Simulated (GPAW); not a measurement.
Computed results, one entry a study.

```xyz
4
Lattice="3.806 0.000 0.000 0.000 3.806 0.000 0.000 0.000 3.806" Properties=species:S:1:pos:R:3 pbc="T T T" subject="A GW chain in GPAW: WO3 (Pm-3m)" method="DFT, LDA, plane waves, PAW (and 1 further level or step)" program="GPAW 26.7.0" settings_of_one_run="cutoff 600 eV, GPAW PAW setups 1.2.1 data release, 4×4×4 k-mesh, nbands 135" cost="3 runs, 78 s in all on 4 MPI ranks of Arm Neoverse V1, shared host (the runs of this entry)" notes="The cell and positions are those that the Materials Project relaxed with its own functionals (PBE, PBE+U or r2SCAN), kept fixed. Limits: no spin-orbit coupling. Bands and cutoff are finite, so the gap is not at the basis limit. The miss can reach some tenths of an eV and take either sign; the mesh is an error of its own. The 4×4×4 mesh is coarse for this cell, which bears on the long-range parts of exchange and screening." lda_gap="0.49 eV, indirect" g0w0_gap_on_the_mesh="1.45 eV" gw_settings="4×4×4 mesh, 125 bands, screening to 100 eV, Godby-Needs plasmon pole" known_limits="not at the basis limit; no spin-orbit coupling; coarse k mesh"
W     0.000    0.000    0.000
O     0.000    0.000    1.903
O     0.000    1.903    0.000
O     1.903    0.000    0.000
```

[Paths, hosts, dates, memory and timing lines, banners, echoed tables and standing remarks are left out of the program output.]

[Logs are printed without paths, hosts, clocks, repeated set-up lines and the standing remarks that a program may print on its own settings, such as how far it seeks lower states.]

[Runs of the session that timed out or met a known fault of the program may be left out.]

[Hosts, paths, dates, database ids (printed as entryN), source tags and the programs' standing remarks are cut or masked in the printed files.]
